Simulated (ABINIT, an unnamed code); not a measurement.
# TePb (Fm-3m): G0W0 with ABINIT, start to end, part 2 of 3

Wanted: ground state, empty states, screening and self-energy for TePb (Fm-3m).

ABINIT 10.8.3; LDA and many-body steps on it, plane waves. Known limits of the many-body steps: not at the basis limit; model gap, bands may invert with spin-orbit coupling; mesh may overstate the screening; no spin-orbit coupling; coarse k mesh.

So far. Step 2 (Ground state): The gap is direct, at (0.500, 0.000, 0.000).

## (3) Bands along the symmetry lines

Level of this step: DFT, LDA, plane waves, norm-conserving pseudopotentials (ABINIT).

Levels along a band path, at the cheap level, show where the edges lie and whether the meshes to come will hold them.

run.abi

```
acell 3*1.0 Angstrom
rprim 
  -0.000000000000 3.231000000000 3.231000000000
  3.231000000000 0.000000000000 3.231000000000
  3.231000000000 3.231000000000 0.000000000000
ntypat 2
znucl 52 82
natom 2
typat 1 2
xred 
  0.500000000000 0.500000000000 0.500000000000
  0.000000000000 0.000000000000 0.000000000000
pp_dirpath "pseudos"
pseudos "Te.upf, Pb.upf"
ecut 39
iscf -2
irdden 1
kptopt 0
nkpt 50
kpt 
  0.00000000 0.00000000 0.00000000
  0.06250000 0.00000000 0.06250000
  0.12500000 0.00000000 0.12500000
  0.18750000 0.00000000 0.18750000
  0.25000000 0.00000000 0.25000000
  0.31250000 0.00000000 0.31250000
  0.37500000 0.00000000 0.37500000
  0.43750000 0.00000000 0.43750000
  0.50000000 0.00000000 0.50000000
  0.51562500 0.03125000 0.51562500
  0.53125000 0.06250000 0.53125000
  0.54687500 0.09375000 0.54687500
  0.56250000 0.12500000 0.56250000
  0.57812500 0.15625000 0.57812500
  0.59375000 0.18750000 0.59375000
  0.60937500 0.21875000 0.60937500
  0.62500000 0.25000000 0.62500000
  0.37500000 0.37500000 0.75000000
  0.32812500 0.32812500 0.65625000
  0.28125000 0.28125000 0.56250000
  0.23437500 0.23437500 0.46875000
  0.18750000 0.18750000 0.37500000
  0.14062500 0.14062500 0.28125000
  0.09375000 0.09375000 0.18750000
  0.04687500 0.04687500 0.09375000
  0.00000000 0.00000000 0.00000000
  0.06250000 0.06250000 0.06250000
  0.12500000 0.12500000 0.12500000
  0.18750000 0.18750000 0.18750000
  0.25000000 0.25000000 0.25000000
  0.31250000 0.31250000 0.31250000
  0.37500000 0.37500000 0.37500000
  0.43750000 0.43750000 0.43750000
  0.50000000 0.50000000 0.50000000
  0.50000000 0.46875000 0.53125000
  0.50000000 0.43750000 0.56250000
  0.50000000 0.40625000 0.59375000
  0.50000000 0.37500000 0.62500000
  0.50000000 0.34375000 0.65625000
  0.50000000 0.31250000 0.68750000
  0.50000000 0.28125000 0.71875000
  0.50000000 0.25000000 0.75000000
  0.50000000 0.21875000 0.71875000
  0.50000000 0.18750000 0.68750000
  0.50000000 0.15625000 0.65625000
  0.50000000 0.12500000 0.62500000
  0.50000000 0.09375000 0.59375000
  0.50000000 0.06250000 0.56250000
  0.50000000 0.03125000 0.53125000
  0.50000000 0.00000000 0.50000000
istwfk *1
nband 30
nbdbuf 2
tolwfr 1e-08
nstep 40
prtwf 0
prtvol 0
indata_prefix "in"
outdata_prefix "out"
tmpdata_prefix "tmp"
```

On the command line:

```
OMP_NUM_THREADS=1 mpirun -n 4 abinit run.abi > log
```

Numbers of over 12 decimals in the logs are rounded to 6 here.

The log of the run:

```text
.Version 10.8.3 of ABINIT. v10.8.2 released Aug 2026.

 Symmetries : space group Fm -3 m (#225); Bravais cF (face-center cubic)
[... echo of the input left out ...]
== DATASET  1 ==================================================================
-   mpi_nproc: 4, omp_nthreads: 1 (-1 if OMP is not activated)

--- !DatasetInfo
iteration_state: {dtset: 1, }
dimensions: {natom: 2, nkpt: 50, mband: 30, nsppol: 1, nspinor: 1, nspden: 1, mpw: 5346, }
cutoff_energies: {ecut:  39.0, pawecutdg:  -1.0, }
electrons: {nelect:   4.60000000E+01, charge:   0.00000000E+00, occopt:   1.00000000E+00, tsmear:   1.00000000E-02, }

 Real(R)+Recip(G) space primitive vectors, cartesian coordinates (Bohr,Bohr^-1):
 R(1)=  0.0000000  6.1057051  6.1057051  G(1)= -0.0818906  0.0818906  0.0818906
 R(2)=  6.1057051  0.0000000  6.1057051  G(2)=  0.0818906 -0.0818906  0.0818906
 R(3)=  6.1057051  6.1057051  0.0000000  G(3)=  0.0818906  0.0818906 -0.0818906
 Unit cell volume ucvol=  4.5523692E+02 bohr^3
 Angles (23,13,12)=  6.00000000E+01  6.00000000E+01  6.00000000E+01 degrees

 getcut: wavevector=  0.0000  0.0000  0.0000  ngfft=  50  50  50
         ecut(hartree)=     39.000   => boxcut(ratio)=   2.06061

--- Pseudopotential description ------------------------------------------------
- Te Generated using ONCVPSP code by D. R. Hamann
- 52.00000  24.00000  180309                  znucl, zion, pspdat
12 -1012 2 -1 1278                            pspcod,pspxc,lmax,lloc,mmax
     nproj     2     2     2
  pspatm : epsatm=   29.40961451
         --- l  ekb(1:nproj) -->
             0    9.069423   -0.372756
             1    3.178208   -0.775889
             2   -3.464597   -1.010459
 pspatm: atomic psp has been read  and splines computed

- Pb Generated using ONCVPSP code by D. R. Hamann
- 82.00000  22.00000  180309                  znucl, zion, pspdat
12 -1012 2 -1 1638                            pspcod,pspxc,lmax,lloc,mmax
     nproj     2     2     2
  pspatm : epsatm=   27.30978712
         --- l  ekb(1:nproj) -->
[...]
pspatm: atomic psp has been read  and splines computed

--------------------------------------------------------------------------------

================================================================================
 prteigrs : about to open file out_EIG
 Non-SCF case, kpt    1 (  0.00000  0.00000  0.00000), residuals and eigenvalues=
  3.68E-09  5.62E-09  1.06E-09  1.59E-09  4.72E-09  3.18E-09  7.20E-09  6.16E-09
  1.89E-09  3.42E-09  9.95E-10  1.42E-09  2.94E-09  1.43E-09  3.32E-09  2.23E-09
  5.45E-09  6.95E-09  2.32E-09  3.32E-09  1.94E-09  4.87E-09  7.10E-09  4.79E-09
  7.22E-09  2.63E-09  2.88E-09  1.93E-09  5.38E-08  5.52E-06
 -5.5689E+00 -4.8815E+00 -3.7383E+00 -3.7383E+00 -3.7383E+00 -2.7333E+00
 -2.7333E+00 -2.7333E+00 -1.0727E+00 -1.0727E+00 -1.0724E+00 -1.0724E+00
[...]
Non-SCF case, kpt    2 (  0.06250  0.00000  0.06250), residuals and eigenvalues=
[...]
Non-SCF case, kpt    3 (  0.12500  0.00000  0.12500), residuals and eigenvalues=
[...]
Non-SCF case, kpt   49 (  0.50000  0.03125  0.53125), residuals and eigenvalues=
[...]
Non-SCF case, kpt   50 (  0.50000  0.00000  0.50000), residuals and eigenvalues=
[...]
--- !ResultsGS
iteration_state: {dtset: 1, }
comment   : Summary of ground state results
lattice_vectors:
- [ -0.0000000,   6.1057051,   6.1057051, ]
- [  6.1057051,   0.0000000,   6.1057051, ]
- [  6.1057051,   6.1057051,   0.0000000, ]
lattice_lengths: [   8.63477,    8.63477,    8.63477, ]
lattice_angles: [ 60.000,  60.000,  60.000, ] # degrees, (23, 13, 12)
lattice_volume:   4.5523692E+02
convergence: {deltae:  0.000E+00, res2:  0.000E+00, residm:  9.996E-09, diffor:  0.000E+00, }
etotal    :  -4.90692889E+02
entropy   :   0.00000000E+00
fermie    :   2.51159655E-01
cartesian_stress_tensor: null
pressure_GPa: null
xred      :
- [  5.0000E-01,   5.0000E-01,   5.0000E-01, Te]
- [  0.0000E+00,   0.0000E+00,   0.0000E+00, Pb]
cartesian_forces: null
force_length_stats: {min: null, max: null, mean: null, }

 Integrated electronic density in atomic spheres:
 ------------------------------------------------
 Atom  Sphere_radius  Integrated_density
[...]
================================================================================

 ----iterations are completed or convergence reached----

 Mean square residual over all n,k,spin=   44.306E-10; max=  99.956E-10
 reduced coordinates (array xred) for    2 atoms
       0.500000000000      0.500000000000      0.500000000000
       0.000000000000      0.000000000000      0.000000000000

 cartesian coordinates (angstrom) at end:
    1      3.231000     3.231000     3.231000
    2      0.000000     0.000000     0.000000
 length scales=  1.889726125908  1.889726125908  1.889726125908 bohr
              =  1.000000000000  1.000000000000  1.000000000000 angstroms
 prteigrs : about to open file out_EIG
 Eigenvalues (hartree) for nkpt=  50  k points:
 kpt#   1, nband= 30, wtk=  1.00000, kpt=  0.0000  0.0000  0.0000 (reduced coord)
[...]
kpt#   2, nband= 30, wtk=  1.00000, kpt=  0.0625  0.0000  0.0625 (reduced coord)
[...]
kpt#   3, nband= 30, wtk=  1.00000, kpt=  0.1250  0.0000  0.1250 (reduced coord)
[...]
kpt#  49, nband= 30, wtk=  1.00000, kpt=  0.5000  0.0313  0.5313 (reduced coord)
[...]
0.44413    0.45056    0.49309    0.63589    0.64673    0.65776
 kpt#  50, nband= 30, wtk=  1.00000, kpt=  0.5000  0.0000  0.5000 (reduced coord)
[...]
-1.07299   -1.07298   -1.07278   -1.07278   -1.07272   -0.36141   -0.35890   -0.35860
  -0.35755   -0.35755   -0.13061   -0.02042    0.08662    0.14929    0.14929    0.37300
   0.44986    0.44986    0.49407    0.63297    0.65411    0.65714

== END DATASET(S) ==============================================================
================================================================================

 -outvars: echo values of variables after computation  --------
            nband          30
             nkpt          50
          spgroup         225
 [... the other variables as echoed above ...]

 Calculation completed.
```

This step gave:

| Quantity | Value |
| --- | --- |
| gap | 0.6539 eV |
| k of the valence top | 0.5, 0.5, 0.5 |
| k of the conduction bottom | 0.5, 0.5, 0.5 |
| least direct gap | 0.6539 eV |

The gap is 0.654 eV, as in the run before at this level.

The electronic bands at the labelled points (eV, zero at the top of the highest filled band):

```csv
point,band 20,band 21,band 22,band 23,band 24,band 25,band 26,band 27
Γ,-5.73,-1.31,-1.31,-1.31,4.02,4.02,4.02,5.87
halfway,-6.95,-2.12,-2.12,-1.39,2.54,4.09,4.45,4.45
X,-7.39,-4.48,-2.77,-2.77,3.32,5.41,5.41,6.61
halfway,-7.61,-4.38,-2.64,-2.57,3.62,4.86,4.99,6.41
U,-8.04,-4.09,-2.27,-2.07,3.54,3.75,5.14,5.88
jump to K,-8.04,-4.09,-2.27,-2.07,3.54,3.75,5.14,5.88
halfway,-7.40,-2.44,-0.71,-0.12,1.26,1.60,4.21,6.12
Γ,-5.73,-1.31,-1.31,-1.31,4.02,4.02,4.02,5.87
halfway,-7.10,-1.14,-1.14,-0.66,2.06,2.42,2.42,5.96
L,-8.65,-0.84,-0.84,0.00,0.65,1.24,1.24,8.35
halfway,-8.39,-2.75,-2.55,-0.43,1.28,3.53,3.99,6.86
W,-8.06,-3.76,-3.76,-0.33,1.61,5.21,5.21,6.82
halfway,-7.75,-4.29,-3.11,-1.83,3.63,3.93,5.72,6.21
X,-7.39,-4.48,-2.77,-2.77,3.32,5.41,5.41,6.61
```

The electronic bands as a text plot (rows in eV, shown from -8.0 to 5.9 only):

```
    5.6 |++        +++     +     +++++++++++               ++++++
    5.0 |  ++   +++   +++++ ++                          ++++   ++
    4.4 |    +++        +     +++                      +    + +
    3.9 |++++ ++++     ++++      ++++++++             +      ++
    3.3 | +       +++++   +              ++          ++        ++
    2.7 |     ++           +       ++      ++        +
    2.1 |  ++               ++   ++         +++     +      ++
    1.5 |    +                +++++          ++++ ++  +++++
    1.0 |                                      +++++++
    0.4 |                                        +
   -0.2 |    *                *****          **************
   -0.8 |  **               *********      *********       **
   -1.4 |**** **           ***     **********     ***
   -1.9 |    ***          **     **                 **       **
   -2.5 |       ***********     *                    **        **
   -3.1 |                   ****                       *     ***
   -3.7 |         *        *                            *****
   -4.2 |          ********                                 *****
   -4.8 |
   -5.4 |
   -6.0 |****                        ******
   -6.6 |    *                     **      *
   -7.1 |     ********          ***         *                   *
   -7.7 |             ****    **             **             ****
         Γ           X  U|K            Γ         L        W     X
```

## (4) Empty states on the mesh, 4×4×4 mesh, 60 bands

The sums over transitions need many empty states on a uniform mesh; this step solves for them.

run.abi

```
acell 3*1.0 Angstrom
rprim 
  -0.000000000000 3.231000000000 3.231000000000
  3.231000000000 0.000000000000 3.231000000000
  3.231000000000 3.231000000000 0.000000000000
ntypat 2
znucl 52 82
natom 2
typat 1 2
xred 
  0.500000000000 0.500000000000 0.500000000000
  0.000000000000 0.000000000000 0.000000000000
pp_dirpath "pseudos"
pseudos "Te.upf, Pb.upf"
ecut 39
ngkpt 4 4 4
nshiftk 1
shiftk 0 0 0
kptopt 1
chksymbreak 0
iscf -2
irdden 1
istwfk *1
nband 60
nbdbuf 4
tolwfr 1e-09
nstep 60
prtvol 0
indata_prefix "in"
outdata_prefix "out"
tmpdata_prefix "tmp"
```

The log of the run:

```text
.Version 10.8.3 of ABINIT. v10.8.2 released Aug 2026.

 Symmetries : space group Fm -3 m (#225); Bravais cF (face-center cubic)
[... echo of the input left out ...]
== DATASET  1 ==================================================================
-   mpi_nproc: 4, omp_nthreads: 1 (-1 if OMP is not activated)

--- !DatasetInfo
iteration_state: {dtset: 1, }
dimensions: {natom: 2, nkpt: 8, mband: 60, nsppol: 1, nspinor: 1, nspden: 1, mpw: 5346, }
cutoff_energies: {ecut:  39.0, pawecutdg:  -1.0, }
electrons: {nelect:   4.60000000E+01, charge:   0.00000000E+00, occopt:   1.00000000E+00, tsmear:   1.00000000E-02, }

 Real(R)+Recip(G) space primitive vectors, cartesian coordinates (Bohr,Bohr^-1):
 R(1)=  0.0000000  6.1057051  6.1057051  G(1)= -0.0818906  0.0818906  0.0818906
 R(2)=  6.1057051  0.0000000  6.1057051  G(2)=  0.0818906 -0.0818906  0.0818906
 R(3)=  6.1057051  6.1057051  0.0000000  G(3)=  0.0818906  0.0818906 -0.0818906
 Unit cell volume ucvol=  4.5523692E+02 bohr^3
 Angles (23,13,12)=  6.00000000E+01  6.00000000E+01  6.00000000E+01 degrees

 getcut: wavevector=  0.0000  0.0000  0.0000  ngfft=  50  50  50
         ecut(hartree)=     39.000   => boxcut(ratio)=   2.06061

--- Pseudopotential description ------------------------------------------------
- Te Generated using ONCVPSP code by D. R. Hamann
- 52.00000  24.00000  180309                  znucl, zion, pspdat
12 -1012 2 -1 1278                            pspcod,pspxc,lmax,lloc,mmax
     nproj     2     2     2
  pspatm : epsatm=   29.40961451
         --- l  ekb(1:nproj) -->
             0    9.069423   -0.372756
             1    3.178208   -0.775889
             2   -3.464597   -1.010459
 pspatm: atomic psp has been read  and splines computed

- Pb Generated using ONCVPSP code by D. R. Hamann
- 82.00000  22.00000  180309                  znucl, zion, pspdat
12 -1012 2 -1 1638                            pspcod,pspxc,lmax,lloc,mmax
     nproj     2     2     2
  pspatm : epsatm=   27.30978712
         --- l  ekb(1:nproj) -->
[...]
pspatm: atomic psp has been read  and splines computed

--------------------------------------------------------------------------------

================================================================================
 prteigrs : about to open file out_EIG
 Non-SCF case, kpt    1 (  0.00000  0.00000  0.00000), residuals and eigenvalues=
  2.68E-10  4.48E-10  6.89E-10  5.97E-10  3.35E-10  2.02E-10  5.53E-10  7.87E-10
  1.98E-10  3.02E-10  3.18E-10  1.78E-10  3.97E-10  1.12E-10  5.13E-10  1.06E-10
  2.82E-10  6.19E-10  3.93E-10  6.21E-10  1.44E-10  3.97E-10  6.84E-10  1.84E-10
[...]
8.37E-10  5.73E-07  7.21E-10  6.99E-10
 -5.5689E+00 -4.8815E+00 -3.7383E+00 -3.7383E+00 -3.7383E+00 -2.7333E+00
 -2.7333E+00 -2.7333E+00 -1.0727E+00 -1.0727E+00 -1.0724E+00 -1.0724E+00
 -1.0724E+00 -3.5901E-01 -3.5901E-01 -3.5852E-01 -3.5852E-01 -3.5852E-01
[...]
1.2205E+00  1.2205E+00  1.2205E+00  1.2224E+00  1.3328E+00  1.3935E+00
  1.3935E+00  1.4102E+00  1.4102E+00  1.4102E+00  1.4137E+00  1.4137E+00
 prteigrs : prtvol=0 or 1, do not print more k-points.

--- !ResultsGS
iteration_state: {dtset: 1, }
comment   : Summary of ground state results
lattice_vectors:
- [ -0.0000000,   6.1057051,   6.1057051, ]
- [  6.1057051,   0.0000000,   6.1057051, ]
- [  6.1057051,   6.1057051,   0.0000000, ]
lattice_lengths: [   8.63477,    8.63477,    8.63477, ]
lattice_angles: [ 60.000,  60.000,  60.000, ] # degrees, (23, 13, 12)
lattice_volume:   4.5523692E+02
convergence: {deltae:  0.000E+00, res2:  0.000E+00, residm:  9.864E-10, diffor:  0.000E+00, }
etotal    :  -4.90692889E+02
entropy   :   0.00000000E+00
fermie    :   2.51159655E-01
cartesian_stress_tensor: null
pressure_GPa: null
xred      :
- [  5.0000E-01,   5.0000E-01,   5.0000E-01, Te]
- [  0.0000E+00,   0.0000E+00,   0.0000E+00, Pb]
cartesian_forces: null
force_length_stats: {min: null, max: null, mean: null, }

 Integrated electronic density in atomic spheres:
 ------------------------------------------------
 Atom  Sphere_radius  Integrated_density
[...]
================================================================================

 ----iterations are completed or convergence reached----

 Mean square residual over all n,k,spin=   46.392E-11; max=  98.641E-11
 reduced coordinates (array xred) for    2 atoms
       0.500000000000      0.500000000000      0.500000000000
       0.000000000000      0.000000000000      0.000000000000

 cartesian coordinates (angstrom) at end:
    1      3.231000     3.231000     3.231000
    2      0.000000     0.000000     0.000000
 length scales=  1.889726125908  1.889726125908  1.889726125908 bohr
              =  1.000000000000  1.000000000000  1.000000000000 angstroms
 prteigrs : about to open file out_EIG
 Eigenvalues (hartree) for nkpt=   8  k points:
 kpt#   1, nband= 60, wtk=  0.01563, kpt=  0.0000  0.0000  0.0000 (reduced coord)
[...]
1.04480    1.04480    1.06813    1.06813    1.14228    1.14228    1.14228    1.19187
   1.22053    1.22053    1.22053    1.22239    1.33275    1.39346    1.39346    1.41022
   1.41022    1.41023    1.41368    1.41368
 prteigrs : prtvol=0 or 1, do not print more k-points.

== END DATASET(S) ==============================================================
================================================================================

 -outvars: echo values of variables after computation  --------
            nband          60
             nkpt           8
          spgroup         225
 [... the other variables as echoed above ...]

 Calculation completed.
```

Numbers from this step:

* gap: 0.6539 eV
* k of the valence top: 0.5, 0, 0
* k of the conduction bottom: 0.5, 0, 0
* least direct gap: 0.6539 eV
* k points computed: 8
* lowest point of the top converged band, above the valence top: 28.69 eV

On this mesh the gap is 0.654 eV.

## (5) Screening, 4×4×4 mesh, 56 bands, screening to 98 eV

The RPA dielectric matrix is built and inverted for each q.

This step: RPA screening on LDA, plane waves, norm-conserving pseudopotentials.

Changes to run.abi since step 4:

```diff
@@ -20,10 +20,11 @@
 chksymbreak 0
-iscf -2
-irdden 1
 istwfk *1
-nband 60
-nbdbuf 4
-tolwfr 1e-09
-nstep 60
-prtvol 0
+occopt 1
+irdwfk 1
+optdriver 3
+nband 56
+ecuteps 3.6
+inclvkb 2
+awtr 1
+symchi 1
 indata_prefix "in"
```

The log of the run:

```text
.Version 10.8.3 of ABINIT. v10.8.2 released Aug 2026.

 Symmetries : space group Fm -3 m (#225); Bravais cF (face-center cubic)
[... echo of the input left out ...]
== DATASET  1 ==================================================================
-   mpi_nproc: 4, omp_nthreads: 1 (-1 if OMP is not activated)

--- !DatasetInfo
iteration_state: {dtset: 1, }
dimensions: {natom: 2, nkpt: 8, mband: 56, nsppol: 1, nspinor: 1, nspden: 1, mpw: 5346, }
cutoff_energies: {ecut:  39.0, pawecutdg:  -1.0, }
electrons: {nelect:   4.60000000E+01, charge:   0.00000000E+00, occopt:   1.00000000E+00, tsmear:   1.00000000E-02, }

 SCREENING: Calculation of the susceptibility and dielectric matrices

 Based on a program developped by R.W. Godby, V. Olevano, G. Onida, and L. Reining.
 Incorporated in ABINIT by V. Olevano, G.-M. Rignanese, and M. Torrent.
.Using double precision arithmetic ; gwpc =  8

[... cell and pseudopotentials left out ...]
--------------------------------------------------------------------------------

 ==== K-mesh for the wavefunctions ====
 Number of points in the irreducible wedge :     8
[... list of points left out ...]
 Together with 48 symmetry operations and time-reversal symmetry
 yields    64 points in the full Brillouin Zone.

 ==== Q-mesh for the screening function ====
 Number of points in the irreducible wedge :     8
[... list of points left out ...]
 Together with 48 symmetry operations and time-reversal symmetry
 yields    64 points in the full Brillouin Zone.

 setmesh: FFT mesh size selected  =    32x   32x   32
          total number of points  =        32768

 vcoul_init : cutoff-mode = AUXILIARY_FUNCTION
 q-points for optical limit:   1
     1)      0.000010    0.000020    0.000030

- screening: taking advantage of time-reversal symmetry
- Maximum band index for partially occupied states nbvw = 23
- Remaining bands to be divided among processors   nbcw = 33
- Number of bands treated by each node ~8

 Number of electrons calculated from density =   46.0000; Expected =   46.0000
 average of density, n =  0.101046
 r_s =    1.3319
 omega_plasma =   30.6631 [eV]

 calculating chi0 at frequencies [eV] :
  1    0.000000E+00    0.000000E+00
  2    0.000000E+00    3.066308E+01

--------------------------------------------------------------------------------
  q-point number  1        q = ( 0.000000, 0.000000, 0.000000) [r.l.u.]
--------------------------------------------------------------------------------
[... chi0 elements left out ...]
 For q-point:  0.000010 0.000020 0.000030
  dielectric constant =  43.8042
  dielectric constant without local fields =  46.8428

  Average fulfillment of the sum rule on Im[epsilon] for q-point    1 :     30.41  [%]
[... wings left out ...]
  q-point number  2        q = ( 0.250000, 0.000000, 0.000000) [r.l.u.]
--------------------------------------------------------------------------------
[... chi0 elements left out ...]
  Average fulfillment of the sum rule on Im[epsilon] for q-point    2 :     43.82  [%]

 [... 6 further q-points ...]
```

Numbers from this step:

| Quantity | Value |
| --- | --- |
| ε∞ with local fields, on this mesh, along the program's q direction | 43.80 |
| the same without local fields | 46.84 |
| plasma frequency | 30.66 eV |
| plane waves in the screening matrix | 169 |

Local fields lower ε∞ by 6 %.

(Part 2 of 3 ends here.)

[Paths, hosts, dates, memory and timing lines, banners, echoed tables and standing remarks are left out of the program output.]

[Logs are printed without paths, hosts, clocks, repeated set-up lines and the standing remarks that a program may print on its own settings, such as how far it seeks lower states.]

[Runs of the session that timed out or met a known fault of the program may be left out.]

[Hosts, paths, dates, database ids (printed as entryN), source tags and the programs' standing remarks are cut or masked in the printed files.]

[G0W0 gaps are taken among the corrected bands and points alone; a level outside them can change the order at an edge.]

[Where the unnamed code stands beside ABINIT at settings called matched, ABINIT's density can come from a denser mesh and the files from another edition; pairs whose starting gaps differed by over 0.03 eV were left out, so agreement reads better than it is.]
